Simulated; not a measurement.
# SnO2 (P4_2/mnm): Bi_Sn, q = −1, part 2 of 2

Wanted: the geometry of Bi_Sn at charge −1 in SnO2 (P4_2/mnm), and the states that it brings. We take a cell of 72 host atoms with 1 Sn taken out and 1 Bi put in.

Plane-wave PAW DFT, r2SCAN; relaxation and single points of a defect supercell at fixed charge in a uniform background.

So far: The starting structure; Relaxation, r2SCAN.

## 3. Single point

Level of this step: plane-wave PAW DFT, r2SCAN; single point of a charged defect supercell on the structure relaxed with r2SCAN; PAW set soft_1.

Defect states can disperse in a cell of this size, so the energy is taken again at a 2×2×2 shifted mesh, on the relaxed structure. This run also reports how far each state near the gap is spread.

The sampling is now a 2×2×2 shifted mesh.

Input file qm1.point/input.yaml:

```yaml
crystal:
  checkpoint: "../qm1.relax.run"
  host: checkpoint
total_charge: -1
basis:
  ecutwfc: 500
  xc_grid: 2
hamiltonian:
  xc: r2scan
  pseudopotentials: { kind: paw, paw: { folder: soft_1 } }
kpoints:
  mp_grid: { grid: [2, 2, 2], shift: [0.5, 0.5, 0.5] }
scf:
  occupations: { method: fermi_dirac, width: 0.01 }
  max_iter: 80
output:
  forces: true
  eigenvalues: true
  charged_corrections:
    epsilon: [4.6, 4.6, 4.91]
    static_epsilon: [13.48, 13.48, 10.42]
    defect_position: [0.5, 0.5, 0.666667]
  eigenstates: { localisation: true }
  populations: true
  band_densities: [{ bands: [v1, v1] }, { bands: [c1, c1] }]
  write_density: true
  write_potential: true
  volumetric_format: npy
  elf: true
checkpoint:
  read: "../qm1.relax.run"
  write: "../qm1.point.run"
  compress: false
  write_wavefunctions: false
  write_every: 100000
```

Command:

```bash
> dft run input.yaml --threads 4 --pin off --max-ram 15073MiB --backend cpu --events-out ev --progress --plain --runs-dir out
```

Numbers of over 12 decimals in the logs are rounded to 6 here.

What it wrote:

```text
[...]
crystal.checkpoint: the structure is that of <dir>, a `relax` run, at its step 6: its result, under r2scan at a charge of -1 e; 72 atoms read, 0 with a starting moment; crystal.structure_sha256 for this input is
[...]
Crystal: 72 atoms, lattice volume = 869.415 Å³
Basis set: ecut = 500 eV, 22119 PW (Γ), exchange–correlation on 144×144×144 points (8 copies of the dense FFT grid, shifted against one another)
Bands: 385, of which v1, the nominal top of the filled ones, is band 313 counted from 1 (312 counted from 0)
Symmetry: 1 space group operations
[...]
k-points: 4 of 8 (time reversal used)
[...]
SCF iter   6: F=-178591.437295 eV  HF=-178591.437295 eV  |F-HF|=3.49e-9  |Δ(HF+E_count)|=   2.81e-8  Δρ=1.59e-6  dr2=1.42e-8  dr2_τ=1.43e-9  ethr=1.60e-11  ⟨swp⟩=12.0  Hψ=11314  notcnv=0
SCF 1 converged in 6 iterations: F = -178591.437295 eV  dr2 = 1.42e-8
[...]
SCF converged after 6 iterations
Free energy (F): -178591.437295 eV
[...]
Internal energy: -178591.437295 eV  (E = F + TS)
E sigma→0 (E₀):  -178591.437295 eV
Fermi energy:    11.297877 eV
[...]
--- Forces (eV/Å), atoms counted from 1 ---
  atom   1  Sn    -0.00488221    -0.00517862    -0.00248970
  atom   2  Sn    -0.00273493     0.00395567     0.01212936
  [... 15 atoms left out ...]
  atom  18  O      0.01920592     0.01566396    -0.01017393
  [... 9 atoms left out ...]
  atom  28  O     -0.00848364    -0.00468128     0.00731775
  [... 5 atoms left out ...]
  atom  34  O      0.00401757     0.00789764    -0.00648569
  [... 10 atoms left out ...]
  atom  45  O     -0.00605895    -0.00809114     0.01050554
  [... 5 atoms left out ...]
  atom  51  O      0.00688525     0.00539545    -0.00979639
  [... 1 atom left out ...]
  atom  53  O      0.00157742     0.00123339     0.00060073
  [... 2 atoms left out ...]
  atom  56  Sn     0.00368373    -0.00382923     0.01120513
  [... 5 atoms left out ...]
  atom  62  Sn     0.00439703    -0.00280936    -0.01145415
  [... 5 atoms left out ...]
  atom  68  Bi     0.00531846    -0.00279740    -0.00146556
  [... 2 atoms left out ...]
  atom  71  O     -0.01896029    -0.01959142     0.01084713
  [... 1 atom left out ...]
  max |Σ_I F_I| component: 3.56e-4 eV/Å
[...]
F Makov-Payne    = n/a  (the rows are of the electrons' constant alone; dft place-levels tells what screens the charge)
[...]
--- Band table (eV) ---
[...]
[... further k-points left out ...]
--- Löwdin populations: 72 sites ---
  site symbol       q [e]
     0     Sn     12.1519
     1     Sn     12.1441
  [... 15 atoms left out ...]
    17      O      6.8844
  [... 9 atoms left out ...]
    27      O      6.8875
  [... 5 atoms left out ...]
    33      O      6.8875
  [... 10 atoms left out ...]
    44      O      6.8875
  [... 5 atoms left out ...]
    50      O      6.8875
  [... 1 atom left out ...]
    52      O      6.8705
  [... 2 atoms left out ...]
    55     Sn     12.1524
  [... 5 atoms left out ...]
    61     Sn     12.1523
  [... 5 atoms left out ...]
    67     Bi     13.3370
  [... 2 atoms left out ...]
    70      O      6.8844
  [... 1 atom left out ...]
  spilling = 0.005137 (of n_electrons = 626.000000)
--- Band densities, each state counted as filled ---
  window                                       electrons  max residual (eV)  cut levels
  bands: [v1, v1]                               2.000000             2.6e-9           0
  bands: [c1, c1]                               2.000000             1.2e-4           0
```

The job ended after 3.3 min (4 threads of Arm Neoverse V1, shared host; peak memory 7.3 GiB).

Under r2SCAN at a 2×2×2 shifted mesh the largest force component on this structure is 0.02 eV/Å.

States next to the filling edge at the first k-point, on the run's own zero (eigenstates.tsv). The participation number counts the atoms that a state is spread over, of 72; bands count from 0.

```tsv
spin	band	energy (eV)	occupation	participation	largest share on	share
both	307	8.501	2.00	40.5	O12	0.04
both	308	8.538	2.00	31.2	O71	0.07
both	309	8.577	2.00	31.8	O28	0.05
both	310	8.618	2.00	21.4	O45	0.09
both	311	8.897	2.00	42.8	O45	0.04
both	312	10.439	2.00	10.0	Bi68	0.20
both	313	12.150	0.00	68.5	Sn2	0.02
both	314	13.471	0.00	47.1	Sn32	0.04
both	315	13.658	0.00	57.8	Sn13	0.04
both	316	13.830	0.00	50.6	Sn7	0.04
both	317	14.227	0.00	56.9	Sn31	0.03
```

Under r2SCAN at the first k-point of a 2×2×2 shifted mesh, the highest filled state is spread over 10 of 72 atoms, and the lowest empty one, 1.71 eV above it, is spread over 69 of 72 atoms.

Löwdin populations of the atoms near the centre, and their excess over far atoms of the same element, which can also hold differences between inequivalent host sites (the log counts sites from 0):

```tsv
atom	distance from the centre (Å)	electrons	excess
Bi68	0.00	13.337	-
O18	2.22	6.884	0.013
O71	2.23	6.884	0.013
O45	2.26	6.888	0.016
O51	2.26	6.888	0.016
O28	2.27	6.888	0.016
O34	2.27	6.888	0.016
Sn62	3.23	12.152	0.002
```

Smooth density of the highest filled band in the ab plane at fractional z = 0.667, through the centre, with atoms of Sn and O and Bi within 0.45 Å of it.

Values in Å⁻³, 13 rows by 16 columns, each cell a mean:
```
 0.00  0.00  0.00  0.00  0.00  0.00  0.00  0.00  0.00  0.00  0.00  0.00  0.00  0.00  0.00  0.00
 0.00  0.00  0.00  0.00  0.00  0.00  0.00  0.00  0.00  0.00  0.00  0.00  0.00  0.02  0.01  0.00
 0.00  0.00  0.00  0.00  0.00  0.00  0.00  0.00  0.00  0.00  0.00  0.01  0.00  0.03  0.00  0.00
 0.00  0.00  0.00  0.00  0.00  0.00  0.00  0.00  0.00  0.01  0.03  0.09  0.01  0.00  0.00  0.00
 0.00  0.00  0.00  0.00  0.00  0.00  0.00  0.02  0.01  0.03  0.28  0.05  0.01  0.00  0.00  0.00
 0.00  0.00  0.00  0.00  0.00  0.00  0.04  0.06  0.05  0.03  0.02  0.01  0.00  0.00  0.00  0.00
 0.00  0.00  0.00  0.00  0.00  0.00  0.05  0.02 -0.02  0.07  0.01  0.00  0.00  0.00  0.00  0.00
 0.00  0.00  0.00  0.00  0.00  0.07  0.03  0.05  0.06  0.04  0.01  0.00  0.00  0.00  0.00  0.00
 0.00  0.00  0.00  0.01  0.04  0.22  0.10  0.00  0.01  0.00  0.00  0.00  0.00  0.00  0.00  0.00
 0.00  0.00  0.00  0.00  0.04  0.04  0.00  0.00  0.00  0.00  0.00  0.00  0.00  0.00  0.00  0.00
 0.00  0.00  0.03  0.02  0.00  0.00  0.00  0.00  0.00  0.00  0.00  0.00  0.00  0.00  0.00  0.00
 0.00  0.01  0.01  0.00  0.00  0.00  0.00  0.00  0.00  0.00  0.00  0.00  0.00  0.00  0.00  0.00
 0.00  0.00  0.00  0.00  0.00  0.00  0.00  0.00  0.00  0.00  0.00  0.00  0.00  0.00  0.00  0.00
```
Columns run along a (9.5 Å), rows up along b (9.5 Å). Atoms in or near the plane, at fractional coordinates: Sn at (0.00, 0.00), O at (0.15, 0.15), O at (0.33, 0.34), Sn at (0.00, 0.50), O at (0.15, 0.65), O at (0.35, 0.85), Sn at (0.50, 0.00), O at (0.65, 0.16), O at (0.85, 0.35), Bi at (0.50, 0.50), O at (0.67, 0.67), O at (0.85, 0.85).

Smooth density of the lowest empty band in the ab plane at fractional z = 0.667, through the centre, with atoms of Sn and O and Bi within 0.45 Å of it.

Ten steps, logarithmic in the rise over the least value, from '0' (-0.54 × 1e-2 Å⁻³) to '9' (7.79 × 1e-2 Å⁻³), each cell a mean:
```
345544444455534555444444554
555544444445555655444445445
555544446764555554444467644
444444457875444444444467644
444444445654444444444445544
444444444444444444554444444
444555444444444446875444444
445786444444444457996444444
545776444444444468765444455
554554444445555545544444556
555544444455555554444445565
145544444456503554444445553
356544444455544554444445554
565544444445565554444444555
555444445765455544444466545
444444468975444444444578644
444444579854444444444567544
444444456644444444444444444
444444444444444445544444444
445665444444444457764444444
445775444444555457864444455
544565444455565545544444555
555444444456555554444445555
345544444456513555444444553
```
Columns run along a (9.5 Å), rows up along b (9.5 Å). Atoms in or near the plane, at fractional coordinates: Sn at (0.00, 0.00), O at (0.15, 0.15), O at (0.33, 0.34), Sn at (0.00, 0.50), O at (0.15, 0.65), O at (0.35, 0.85), Sn at (0.50, 0.00), O at (0.65, 0.16), O at (0.85, 0.35), Bi at (0.50, 0.50), O at (0.67, 0.67), O at (0.85, 0.85).

ELF in the ab plane at fractional z = 0.667, through the centre, with atoms of Sn and O and Bi within 0.45 Å of it. It is the smooth field of the valence electrons, not physical close to the nuclei.

Ten even steps from '_' (0.00) to '@' (0.84), each cell a mean:
```
____::..______..----::::______....________--====::..__
..::....____..**%%@@##==::....::..______==%%@@@@**--..
......______==%%@@%%@@%%==......______..**@@@@##@@##::
____________==%%%%==##@@**..__________..++@@##++@@@@==
____________::**%%%%@@@@**..______....__::##@@@@@@%%--
__..--++++--..::++%%%%##--____::++####==..::**%%##++..
__==%%@@@@%%==....::--..____..**@@@@@@%%++........____
..**@@@@**%%%%==____________..##@@##++%%%%--__________
..++@@%%++%%@@++______..::::::==%%%%##@@%%--________..
::::**@@@@@@%%==____..--++++==--==%%@@@@**..____....::
__..::==####==..____--++==::--==--::++++::______..::__
____........______..==++::::::--==::__________......__
____::..______..::..::==--..::==++::____..--==--::..__
..::....____::**%%##==--====++++==..____==%%@@@@**::..
......______++@@@@@@@@++::====--..____::##@@@@%%@@**::
__________..**@@##++@@%%--....________::##@@**++@@%%--
____________==%%%%##@@@@==________..__..==%%%%@@@@%%--
__..--++==::..==%%@@@@##::____::++**++::..--##%%##==..
__==%%@@@@##--..::==--..____::##@@@@@@**::__..::..____
..**@@%%##%%##::____________--%%@@####@@**..__________
..++@@##++@@%%==__________..::##@@**##@@##::________..
::::**@@@@@@%%--______....::::--%%@@@@@@**..____....::
__..::++####==..____..::..____..--**##++::______..::__
____........________....______........________......__
```
Columns run along a (9.5 Å), rows up along b (9.5 Å). Atoms in or near the plane, at fractional coordinates: Sn at (0.00, 0.00), O at (0.15, 0.15), O at (0.33, 0.34), Sn at (0.00, 0.50), O at (0.15, 0.65), O at (0.35, 0.85), Sn at (0.50, 0.00), O at (0.65, 0.16), O at (0.85, 0.35), Bi at (0.50, 0.50), O at (0.67, 0.67), O at (0.85, 0.85).

## 4. Summary of results

```yaml
charge: −1
total_moment: none, the run has no spin polarisation
energy_gained_in_the_first_finished_relaxation_of_this_state_as_set_up: 3.12 eV, from the randomly displaced start
largest_displacement_from_the_ideal_sites: 0.21 Å
neighbours_of_bi68: O 2.22, O 2.22, O 2.27, O 2.27, O 2.27, O 2.27 Å
correction_by_place_levels_image_charge_and_alignment_r2scan: 0.05 eV
move_of_bi68_off_its_site: 0.00 Å
highest_filled_state_at_the_first_k_point: spread over 10 of 72 atoms
lowest_empty_state_at_the_first_k_point: 1.71 eV above it, spread over 69 of 72 atoms
```

In words: At charge −1 the cell relaxes by 3.12 eV from its start (a figure that depends in part on that start) in its first finished relaxation; after the last one (r2SCAN) atoms stand up to 0.21 Å from the ideal sites; at the first k-point the highest filled state is spread over 10 of 72 atoms and the lowest empty one lies 1.71 eV above it. place-levels (r2SCAN) holds charge −1 at 0 μB, and puts (0/−1) at 1.77 eV above the valence top, with a gap of 1.80 eV. The energy fell by 3.123 eV from the randomly displaced start; against the sites as typed, O34 ends farthest off, by 0.21 Å, once the mean shift is taken out. Against a neutral run at the same places, place-levels reads the difference in charge as narrow (1.61 Å where it is widest against the cell, wide from 1.66 Å); the carrier so read can be that of either run. Limits: r2SCAN makes the gap too small and tends to spread out bound carriers; spin–orbit coupling, which can matter with heavy atoms, is left out.

[Logs are printed without paths, hosts, clocks, repeated set-up lines and the standing remarks that a program may print on its own settings, such as how far it seeks lower states.]

[Hosts, paths, dates, database ids (printed as entryN), source tags and the programs' standing remarks are cut or masked in the printed files.]

[A defect's name tells the site on which it was built; relaxed atoms can leave that site.]

[For some hosts the program warned that the k-mesh of the response run may be too coarse for force constants and the static dielectric constant; such warnings are not shown here.]
